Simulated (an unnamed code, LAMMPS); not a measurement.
## Which site? a vacancy of O in glassy 62GeO2-38BaO (mol %) (76 atoms)

Aim: make a vacancy of O at several sites of glassy 62GeO2-38BaO (mol %) (76 atoms), relax each, and compare their energies.

Calculated with the unnamed code; Kohn-Sham DFT, PBE, PAW (set soft_2), plane waves.

### Step 1. Starting point

The cell holds 76 atoms: 18 Ge, 11 Ba and 47 O. Cell: a = 10.830 Å, b = 10.830 Å, c = 10.830 Å, α = 90.0°, β = 90.0°, γ = 90.0°. 76 atoms (18 Ge, 11 Ba, 47 O) placed at random at 4.59 g/cm³, melted at 4000 K for 10 ps at fixed volume with the Morse and Coulomb pair potential with partial charges (Pedone, Malavasi, Menziani, Cormack and Segre, J. Phys. Chem. B 110, 11780 (2006)). Quenched from 4000 K to 300 K at 20 K/ps and fixed volume, held 10 ps at zero pressure, then minimised at fixed cell.

Limits known from the start: The quench rate of 20 K/ps is many orders above laboratory rates, so the cell is likely richer in defects and strain than a real sample. The starting topology of bonds comes from the classical model, and needn't be the one that DFT or experiment would give. Only the Γ point is sampled, in a cell whose shortest periodic width is 11 Å. The levels lack spin–orbit coupling, which is large for the heavy elements here.

### Step 2. Single point at the start

The forces at the start show how far the geometry lies from a minimum of this functional.

File input.yaml:

```yaml
crystal:
  lattice:
    - [10.82987, 0.0, 0.0]
    - [0.0, 10.82987, 0.0]
    - [0.0, 0.0, 10.82987]
  atoms:
    - { symbol: Ge, position: [0.84768, 0.7882, 0.73106] }
    - { symbol: Ge, position: [0.48634, 0.32092, 0.27579] }
    - { symbol: Ge, position: [0.36754, 0.8396, 0.23519] }
    - { symbol: Ge, position: [0.75504, 0.16132, 0.40676] }
    - { symbol: Ge, position: [0.36042, 0.30822, 0.55273] }
    - { symbol: Ge, position: [0.49139, 0.02272, 0.46376] }
    - { symbol: Ge, position: [0.37575, 0.73393, 0.8452] }
    - { symbol: Ge, position: [0.44878, 0.58264, 0.11329] }
    - { symbol: Ge, position: [0.11185, 0.90701, 0.8599] }
    - { symbol: Ge, position: [0.14054, 0.81226, 0.43824] }
    - { symbol: Ge, position: [0.86488, 0.22206, 0.11386] }
    - { symbol: Ge, position: [0.73596, 0.70143, 0.99921] }
    - { symbol: Ge, position: [0.05681, 0.08694, 0.44124] }
    - { symbol: Ge, position: [0.57592, 0.94152, 0.74412] }
    - { symbol: Ge, position: [0.18734, 0.21301, 0.80023] }
    - { symbol: Ge, position: [0.22538, 0.58692, 0.64936] }
    - { symbol: Ge, position: [0.66321, 0.37791, 0.60793] }
    - { symbol: Ge, position: [0.87285, 0.68125, 0.43798] }
    - { symbol: Ba, position: [0.83607, 0.12946, 0.77887] }
    - { symbol: Ba, position: [0.11456, 0.64147, 0.06022] }
    - { symbol: Ba, position: [0.91822, 0.45094, 0.90166] }
    - { symbol: Ba, position: [0.90281, 0.90577, 0.18719] }
    - { symbol: Ba, position: [0.51079, 0.32846, 0.90499] }
    - { symbol: Ba, position: [0.51539, 0.66644, 0.47256] }
    - { symbol: Ba, position: [0.20527, 0.10822, 0.09515] }
    - { symbol: Ba, position: [0.14856, 0.40708, 0.30613] }
    - { symbol: Ba, position: [0.96989, 0.40397, 0.5912] }
    - { symbol: Ba, position: [0.57932, 0.0476, 0.07572] }
    - { symbol: Ba, position: [0.75671, 0.48382, 0.24078] }
    - { symbol: O, position: [0.4144, 0.15666, 0.48904] }
    - { symbol: O, position: [0.13104, 0.95732, 0.50277] }
    - { symbol: O, position: [0.42729, 0.20604, 0.19001] }
    - { symbol: O, position: [0.99127, 0.78354, 0.39408] }
    - { symbol: O, position: [0.50686, 0.35808, 0.62024] }
    - { symbol: O, position: [0.19127, 0.69817, 0.53743] }
    - { symbol: O, position: [0.86808, 0.71093, 0.59526] }
    - { symbol: O, position: [0.45557, 0.70832, 0.21875] }
    - { symbol: O, position: [0.43158, 0.92696, 0.35279] }
    - { symbol: O, position: [0.3624, 0.6387, 0.71525] }
    - { symbol: O, position: [0.58235, 0.07969, 0.81538] }
    - { symbol: O, position: [0.62864, 0.27957, 0.3359] }
    - { symbol: O, position: [0.86172, 0.64142, 0.0757] }
    - { symbol: O, position: [0.4992, 0.829, 0.82396] }
    - { symbol: O, position: [0.50495, 0.94158, 0.60096] }
    - { symbol: O, position: [0.07793, 0.87498, 0.00857] }
    - { symbol: O, position: [0.92217, 0.11474, 0.01838] }
    - { symbol: O, position: [0.29844, 0.53231, 0.16402] }
    - { symbol: O, position: [0.38195, 0.64003, 0.9706] }
    - { symbol: O, position: [0.25494, 0.28027, 0.9247] }
    - { symbol: O, position: [0.72788, 0.89463, 0.71758] }
    - { symbol: O, position: [0.64232, 0.04938, 0.42108] }
    - { symbol: O, position: [0.74448, 0.25616, 0.54171] }
    - { symbol: O, position: [0.8985, 0.08873, 0.46999] }
    - { symbol: O, position: [0.94381, 0.54523, 0.3983] }
    - { symbol: O, position: [0.60965, 0.61272, 0.0345] }
    - { symbol: O, position: [0.36314, 0.91154, 0.09951] }
    - { symbol: O, position: [0.04227, 0.26896, 0.7762] }
    - { symbol: O, position: [0.51517, 0.44641, 0.18033] }
    - { symbol: O, position: [0.39406, 0.36945, 0.3954] }
    - { symbol: O, position: [0.07816, 0.06088, 0.28894] }
    - { symbol: O, position: [0.28948, 0.23711, 0.68289] }
    - { symbol: O, position: [0.73082, 0.38584, 0.74945] }
    - { symbol: O, position: [0.81867, 0.16204, 0.25461] }
    - { symbol: O, position: [0.10634, 0.56828, 0.749] }
    - { symbol: O, position: [0.26004, 0.45137, 0.57647] }
    - { symbol: O, position: [0.23037, 0.80072, 0.3073] }
    - { symbol: O, position: [0.23704, 0.81125, 0.83204] }
    - { symbol: O, position: [0.16021, 0.05605, 0.83137] }
    - { symbol: O, position: [0.79338, 0.69304, 0.8471] }
    - { symbol: O, position: [0.97924, 0.86733, 0.77604] }
    - { symbol: O, position: [0.73399, 0.27741, 0.04451] }
    - { symbol: O, position: [0.9618, 0.34367, 0.13664] }
    - { symbol: O, position: [0.71685, 0.85245, 0.03002] }
    - { symbol: O, position: [0.10732, 0.23035, 0.47348] }
    - { symbol: O, position: [0.74673, 0.71989, 0.35684] }
    - { symbol: O, position: [0.6969, 0.50306, 0.52072] }
kpoints:
  mp_grid: { grid: [1, 1, 1] }
hamiltonian:
  xc: pbe
scf:
  occupations: { method: fixed }
output:
  forces: true
```

The run is started by

```sh
$ dft run input.yaml --threads 4 --pin off --max-ram 8192MiB --backend cpu --events-out ev --progress --plain --runs-dir out
```

Numbers of over 12 decimals in the logs are rounded to 6 here.

Log:

```text
[...]
Pseudopotentials: kind: paw
Pseudopotential: Ge, paw, valence charge 14, recommended cutoff 420 eV (normal), Ge.paw
Pseudopotential: Ba, paw, valence charge 10, recommended cutoff 420 eV (normal), Ba.paw
Pseudopotential: O, paw, valence charge 6, recommended cutoff 420 eV (normal), O.paw
[... 5 lines on functional and potentials left out ...]
Crystal: 76 atoms, lattice volume = 1270.193 Å³
Basis set: ecut = 420 eV, 24837 PW (Γ), exchange–correlation on 150×150×150 points (8 copies of the dense FFT grid, shifted against one another)
Bands: 398, of which v1, the nominal top of the filled ones, is band 322 counted from 1 (321 counted from 0)
Symmetry: 1 space group operations
Space group: P1 (ITA 1), of the structure as read, at distance tolerance 1.1e-4 Å
k-points: 1
[... 7 lines on functional and potentials left out ...]
Initial density: superposition of atomic densities (neutral atoms: chi_scale 0, normalization atom), corrected by the library's trained network
Initial wavefunctions: pseudopotential atomic-orbital guess
[...]
SCF iter   1: F=—  HF=-169451.007817 eV  |F-HF|=—  |Δ(HF+E_count)|=         —  Δρ=2.46e-3  dr2=7.48e-2  ethr=1.77e-3  ⟨swp⟩=5.0  Hψ=1395  notcnv=0  defer=73
preconditioner: auto → Resta (q_TF=auto, 2.436 Å⁻¹)  ε∞=3.0  [insulator: Δε(μ)=2.223 eV  Ē_g=18.741 eV  n_scr=304 (ndim 8)  ℏωp=26.4 eV  f_vac=0.138  ε∞_Penn≈3.0]
[...]
SCF iter   8: F=—  HF=-169451.011951 eV  |F-HF|=—  |Δ(HF+E_count)|=   1.40e-6  Δρ=5.90e-6  dr2=4.57e-7  ethr=4.75e-10  ⟨swp⟩=2.0  Hψ=519  notcnv=0  defer=71
SCF iter   9: F=-169451.011952 eV  HF=-169451.011951 eV  |F-HF|=2.67e-8  |Δ(HF+E_count)|=   4.14e-7  Δρ=2.38e-6  dr2=7.36e-8  ethr=1.55e-11  ⟨swp⟩=4.0  Hψ=1368  notcnv=0
SCF 1 converged in 9 iterations: F = -169451.011952 eV  dr2 = 7.36e-8
[...]
SCF converged after 9 iterations
Free energy (F): -169451.011952 eV
Harris-Foulkes:  -169451.011951 eV  (|F-HF|=2.67e-8)
Internal energy: -169451.011952 eV  (E = F + TS)
E sigma→0 (E₀):  -169451.011952 eV
Fermi energy:    6.012224 eV
--- Per-component energies (eV) ---
[...]
Σ components = -169451.011952   (vs F -169451.011952, Δ=0.00e0)
--- Forces (eV/Å), atoms counted from 1 ---
  atom   1  Ge    -0.23865073    -0.20759655     0.24197589
  atom   2  Ge     0.84766542    -1.79215266     1.03874682
  atom   3  Ge    -0.27640458     0.39090873    -0.14215842
  atom   4  Ge    -0.19948995     1.10110922    -0.28342900
[...]
atom  76  O     -0.13569629     2.06471581    -1.27560913
  max |Σ_I F_I| component: 1.43e-4 eV/Å
```

It took 13 s on 4 threads of Arm Neoverse V2, shared host; peak memory 1.6 GiB.

The column dr2 measures how far the density is from self-consistency, as an energy; F and HF (Harris–Foulkes) agree once it is small.

The r.m.s. force at the start is 1.1 eV/Å.

### Step 3. Relaxation

With the cell held, the atoms are moved downhill towards a nearby minimum.

File input.yaml:

```yaml
crystal:
  lattice:
    - [10.82987, 0.0, 0.0]
    - [0.0, 10.82987, 0.0]
    - [0.0, 0.0, 10.82987]
  atoms:
    [... the 76 atom lines of step 2 ...]
kpoints:
  mp_grid: { grid: [1, 1, 1] }
hamiltonian:
  xc: pbe
scf:
  occupations: { method: fixed }
output:
  forces: true
relax:
  f_tol: 0.05
  max_steps: 120
```

Log:

```text
[...]
Crystal: 76 atoms, lattice volume = 1270.193 Å³
Basis set: ecut = 420 eV, 24837 PW (Γ), exchange–correlation on 150×150×150 points (8 copies of the dense FFT grid, shifted against one another)
Bands: 398, of which v1, the nominal top of the filled ones, is band 322 counted from 1 (321 counted from 0)
Symmetry: 1 space group operations
[...]
k-points: 1
[...]
SCF iter   1: F=—  HF=-169451.007818 eV  |F-HF|=—  |Δ(HF+E_count)|=         —  Δρ=2.46e-3  dr2=7.48e-2  ethr=1.77e-3  ⟨swp⟩=5.0  Hψ=1395  notcnv=0  defer=73
[...]
SCF iter   5: F=—  HF=-169451.011896 eV  |F-HF|=—  |Δ(HF+E_count)|=   1.38e-4  Δρ=8.61e-5  dr2=9.50e-5  ethr=4.95e-8  ⟨swp⟩=2.0  Hψ=546  notcnv=0  defer=74
SCF iter   6: F=-169451.011945 eV  HF=-169451.011943 eV  |F-HF|=2.64e-6  |Δ(HF+E_count)|=   4.73e-5  Δρ=3.10e-5  dr2=1.29e-5  ethr=9.70e-9  ⟨swp⟩=4.0  Hψ=1363  notcnv=0
SCF 1 converged in 6 iterations: F = -169451.011945 eV  dr2 = 1.29e-5
[...]
relax step   1: F+E_penalty+E_count = -169451.01194548 eV  Δ(F+E_penalty+E_count) = +0.000e0 eV  max|allowed force component| = 3.071e0 eV/Å  Δτ_max = 0.0000 Å  (6 SCF iters, dr2 threshold 6.25e-5 eV, accepted)
[...]
relax step   2: F+E_penalty+E_count = -169455.55543541 eV  Δ(F+E_penalty+E_count) = -4.543e0 eV  max|allowed force component| = 1.375e0 eV/Å  Δτ_max = 0.1950 Å  (7 SCF iters, dr2 threshold 1.00e-4 eV, accepted)
[...]
relax step   3: F+E_penalty+E_count = -169457.50990605 eV  Δ(F+E_penalty+E_count) = -1.954e0 eV  max|allowed force component| = 1.026e0 eV/Å  Δτ_max = 0.1982 Å  (7 SCF iters, dr2 threshold 1.00e-4 eV, accepted)
relax step   4: F+E_penalty+E_count = -169458.05263844 eV  Δ(F+E_penalty+E_count) = -5.427e-1 eV  max|allowed force component| = 7.478e-1 eV/Å  Δτ_max = 0.2000 Å  (6 SCF iters, dr2 threshold 1.00e-4 eV, accepted)
relax step   5: F+E_penalty+E_count = -169458.53334164 eV  Δ(F+E_penalty+E_count) = -4.807e-1 eV  max|allowed force component| = 3.336e-1 eV/Å  Δτ_max = 0.1954 Å  (6 SCF iters, dr2 threshold 1.00e-4 eV, accepted)
relax step   6: F+E_penalty+E_count = -169458.82320805 eV  Δ(F+E_penalty+E_count) = -2.899e-1 eV  max|allowed force component| = 2.270e-1 eV/Å  Δτ_max = 0.2000 Å  (8 SCF iters, dr2 threshold 2.22e-5 eV, accepted)
relax step   7: F+E_penalty+E_count = -169458.91595157 eV  Δ(F+E_penalty+E_count) = -9.274e-2 eV  max|allowed force component| = 3.100e-1 eV/Å  Δτ_max = 0.2000 Å  (8 SCF iters, dr2 threshold 1.03e-5 eV, accepted)
relax step   8: F+E_penalty+E_count = -169458.96006674 eV  Δ(F+E_penalty+E_count) = -4.412e-2 eV  max|allowed force component| = 1.956e-1 eV/Å  Δτ_max = 0.0873 Å  (6 SCF iters, dr2 threshold 4.45e-5 eV, accepted)
relax step   9: F+E_penalty+E_count = -169459.04691041 eV  Δ(F+E_penalty+E_count) = -8.684e-2 eV  max|allowed force component| = 2.458e-1 eV/Å  Δτ_max = 0.2000 Å  (8 SCF iters, dr2 threshold 1.52e-5 eV, accepted)
relax step  10: F+E_penalty+E_count = -169459.09022717 eV  Δ(F+E_penalty+E_count) = -4.332e-2 eV  max|allowed force component| = 1.537e-1 eV/Å  Δτ_max = 0.0894 Å  (6 SCF iters, dr2 threshold 2.40e-5 eV, accepted)
relax step  11: F+E_penalty+E_count = -169459.14797361 eV  Δ(F+E_penalty+E_count) = -5.775e-2 eV  max|allowed force component| = 2.012e-1 eV/Å  Δτ_max = 0.1915 Å  (8 SCF iters, dr2 threshold 9.23e-6 eV, accepted)
relax step  12: F+E_penalty+E_count = -169459.18982130 eV  Δ(F+E_penalty+E_count) = -4.185e-2 eV  max|allowed force component| = 2.219e-1 eV/Å  Δτ_max = 0.1475 Å  (7 SCF iters, dr2 threshold 1.58e-5 eV, accepted)
relax step  13: F+E_penalty+E_count = -169459.22859001 eV  Δ(F+E_penalty+E_count) = -3.877e-2 eV  max|allowed force component| = 1.408e-1 eV/Å  Δτ_max = 0.0599 Å  (6 SCF iters, dr2 threshold 4.92e-5 eV, accepted)
relax step  14: F+E_penalty+E_count = -169459.26685393 eV  Δ(F+E_penalty+E_count) = -3.826e-2 eV  max|allowed force component| = 1.937e-1 eV/Å  Δτ_max = 0.2000 Å  (8 SCF iters, dr2 threshold 7.98e-6 eV, accepted)
relax step  15: F+E_penalty+E_count = -169459.29931446 eV  Δ(F+E_penalty+E_count) = -3.246e-2 eV  max|allowed force component| = 2.592e-1 eV/Å  Δτ_max = 0.1078 Å  (6 SCF iters, dr2 threshold 1.51e-5 eV, accepted)
relax step  16: F+E_penalty+E_count = -169459.35530163 eV  Δ(F+E_penalty+E_count) = -5.599e-2 eV  max|allowed force component| = 2.103e-1 eV/Å  Δτ_max = 0.1936 Å  (6 SCF iters, dr2 threshold 6.72e-5 eV, accepted)
relax step  17: F+E_penalty+E_count = -169459.39588087 eV  Δ(F+E_penalty+E_count) = -4.058e-2 eV  max|allowed force component| = 2.775e-1 eV/Å  Δτ_max = 0.1934 Å  (6 SCF iters, dr2 threshold 2.91e-5 eV, accepted)
relax step  18: F+E_penalty+E_count = -169459.41438534 eV  Δ(F+E_penalty+E_count) = -1.850e-2 eV  max|allowed force component| = 1.354e-1 eV/Å  Δτ_max = 0.2000 Å  (7 SCF iters, dr2 threshold 5.07e-5 eV, accepted)
relax step  19: F+E_penalty+E_count = -169459.42883138 eV  Δ(F+E_penalty+E_count) = -1.445e-2 eV  max|allowed force component| = 1.813e-1 eV/Å  Δτ_max = 0.0645 Å  (7 SCF iters, dr2 threshold 4.36e-6 eV, accepted)
relax step  20: F+E_penalty+E_count = -169459.38095082 eV  Δ(F+E_penalty+E_count) = +4.788e-2 eV  max|allowed force component| = 2.739e-1 eV/Å  Δτ_max = 0.1628 Å  (8 SCF iters, dr2 threshold 7.82e-6 eV, rejected (line search))
relax step  21: F+E_penalty+E_count = -169459.43628241 eV  Δ(F+E_penalty+E_count) = -7.451e-3 eV  max|allowed force component| = 1.052e-1 eV/Å  Δτ_max = 0.0538 Å  (10 SCF iters, accepted)
relax step  22: F+E_penalty+E_count = -169459.43036857 eV  Δ(F+E_penalty+E_count) = +5.914e-3 eV  max|allowed force component| = 9.883e-2 eV/Å  Δτ_max = 0.1000 Å  (7 SCF iters, dr2 threshold 3.73e-6 eV, rejected (line search))
[...]
relax step  23: F+E_penalty+E_count = -169459.44093238 eV  Δ(F+E_penalty+E_count) = -4.650e-3 eV  max|allowed force component| = 2.849e-2 eV/Å  Δτ_max = 0.0281 Å  (9 SCF iters, accepted)
SCF converged after 9 iterations
Free energy (F): -169459.440932 eV
[...]
Internal energy: -169459.440932 eV  (E = F + TS)
E sigma→0 (E₀):  -169459.440932 eV
Fermi energy:    5.496542 eV
[...]
Σ components = -169459.440932   (vs F -169459.440932, Δ=0.00e0)
--- Forces (eV/Å), atoms counted from 1 ---
  atom   1  Ge    -0.00535218    -0.00806306    -0.00679669
  atom   2  Ge     0.00310059    -0.01032557     0.01147227
  atom   3  Ge    -0.00912738    -0.00152549     0.00356224
  atom   4  Ge     0.00293634     0.00794208     0.01343554
[...]
atom  76  O     -0.00769362    -0.00666029    -0.00392778
  max |Σ_I F_I| component: 6.47e-5 eV/Å
--- Relaxed structure (23 steps of the walk, 21 accepted, 0 SCFs on fresh bases) ---
  F+E_penalty+E_count = -169459.44093238 eV   max|allowed force component| = 2.849e-2 eV/Å
  atoms:
    - { symbol: Ge, position: [0.843712, 0.788373, 0.739052] }
    - { symbol: Ge, position: [0.497241, 0.337205, 0.279480] }
    - { symbol: Ge, position: [0.352340, 0.855371, 0.254752] }
    - { symbol: Ge, position: [0.737316, 0.150875, 0.396765] }
[...]
- { symbol: O, position: [0.695680, 0.465007, 0.515991] }
```

Elapsed: 4 min, on 4 threads; peak memory 1.6 GiB.

The relaxation converged after 23 steps, 8.43 eV below its start, with a largest force component of 0.028 eV/Å.

### Step 4. Single point at the relaxed geometry

The electronic structure is read at the final geometry, in a run of its own.

File input.yaml:

```yaml
crystal:
  lattice:
    - [10.82987, 0.0, 0.0]
    - [0.0, 10.82987, 0.0]
    - [0.0, 0.0, 10.82987]
  atoms:
    - { symbol: Ge, position: [0.84371, 0.78837, 0.73905] }
    - { symbol: Ge, position: [0.49724, 0.33721, 0.27948] }
    - { symbol: Ge, position: [0.35234, 0.85537, 0.25475] }
    - { symbol: Ge, position: [0.73732, 0.15088, 0.39676] }
    - { symbol: Ge, position: [0.35248, 0.29947, 0.54911] }
    - { symbol: Ge, position: [0.48689, 0.02323, 0.47313] }
    [... 64 atom lines left out ...]
    - { symbol: O, position: [0.74501, 0.27855, 0.02981] }
    - { symbol: O, position: [0.97256, 0.33318, 0.14723] }
    - { symbol: O, position: [0.71273, 0.85054, 0.05347] }
    - { symbol: O, position: [0.12576, 0.25866, 0.42494] }
    - { symbol: O, position: [0.74596, 0.69826, 0.37519] }
    - { symbol: O, position: [0.69568, 0.46501, 0.51599] }
kpoints:
  mp_grid: { grid: [1, 1, 1] }
hamiltonian:
  xc: pbe
scf:
  occupations: { method: fixed }
output:
  forces: true
  stress: true
  populations: intrinsic
  dos:
    method: { smearing: { sigma: 0.1 } }
    de: 0.1
    projected: { site_lists: { Ba: [Ba], Ge: [Ge], O: [O] } }
  eigenvalues: true
  write_density: true
  write_potential: true
  volumetric_format: npy
```

Log:

```text
[...]
Crystal: 76 atoms, lattice volume = 1270.193 Å³
Basis set: ecut = 420 eV, 24837 PW (Γ), exchange–correlation on 150×150×150 points (8 copies of the dense FFT grid, shifted against one another)
Bands: 398, of which v1, the nominal top of the filled ones, is band 322 counted from 1 (321 counted from 0)
Symmetry: 1 space group operations
[...]
k-points: 1
[...]
SCF iter   1: F=—  HF=-169459.437949 eV  |F-HF|=—  |Δ(HF+E_count)|=         —  Δρ=2.38e-3  dr2=6.99e-2  ethr=1.77e-3  ⟨swp⟩=5.0  Hψ=1434  notcnv=0  defer=74
[...]
SCF iter   9: F=-169459.440930 eV  HF=-169459.440930 eV  |F-HF|=3.23e-8  |Δ(HF+E_count)|=   2.08e-7  Δρ=1.86e-6  dr2=4.29e-8  ethr=1.55e-11  ⟨swp⟩=19.0  Hψ=3591  notcnv=0
SCF 1 converged in 9 iterations: F = -169459.440930 eV  dr2 = 4.29e-8
[...]
SCF converged after 9 iterations
Free energy (F): -169459.440930 eV
[...]
Internal energy: -169459.440930 eV  (E = F + TS)
E sigma→0 (E₀):  -169459.440930 eV
Fermi energy:    5.496424 eV
[...]
--- Forces (eV/Å), atoms counted from 1 ---
  atom   1  Ge    -0.00518696    -0.00567540    -0.00673660
  atom   2  Ge     0.00297904    -0.01285444     0.00990886
  atom   3  Ge    -0.00914690    -0.00105039     0.00446663
  atom   4  Ge     0.00190132     0.00705095     0.01440825
  atom   5  Ge    -0.00185604    -0.00407152     0.00493655
  atom   6  Ge    -0.00050858     0.00584452     0.02108705
  atom   7  Ge     0.01011101    -0.00045706     0.00782851
  atom   8  Ge    -0.01614179    -0.00093569    -0.02122732
  atom   9  Ge    -0.00036673    -0.00004839     0.00535046
  atom  10  Ge    -0.00119615     0.01107871     0.00448549
  atom  11  Ge    -0.01195319     0.00067519     0.00053993
  atom  12  Ge     0.00308047    -0.00419583    -0.01015671
  atom  13  Ge    -0.00236702    -0.00222671    -0.00365180
  atom  14  Ge     0.00836718     0.00764362     0.00705508
[...]
atom  75  O     -0.00395854     0.00216600    -0.00237416
  atom  76  O     -0.00752660    -0.00617380    -0.00428640
  max |Σ_I F_I| component: 7.96e-5 eV/Å
--- Stress (GPa, compression-positive) ---
       -1.871946       0.884318       0.374197
        0.884317      -0.825381      -0.079238
        0.374197      -0.079238       0.443365
  P = ⅓ Tr σ = -0.7513 GPa (-7.513 kbar)
--- Band table (eV) ---
[...]
--- intrinsic populations: 76 sites ---
  site symbol       q [e]
     0     Ge     12.4955
     1     Ge     12.6132
     2     Ge     12.5567
[...]
75      O      7.0932
  spilling = 0.000000 (of n_electrons = 644.000000)
```

Elapsed: 22 s, on 4 threads; peak memory 1.7 GiB.

The run gave:

* free energy: -169459.4409 eV
* free energy per atom: -2229.7295 eV/atom
* SCF cycles: 9
* pressure: -0.7513 GPa
* r.m.s. force component: 0.00693 eV/Å
* longest force: 0.02871 eV/Å
* Fermi energy: 5.496 eV
* gap (highest filled to lowest empty level): 2.344 eV

(Part 1 of 3 ends here.)

[Logs are printed without paths, hosts, clocks, repeated set-up lines and the standing remarks that a program may print on its own settings, such as how far it seeks lower states.]

[Hosts, paths, dates, database ids (printed as entryN), source tags and the programs' standing remarks are cut or masked in the printed files.]
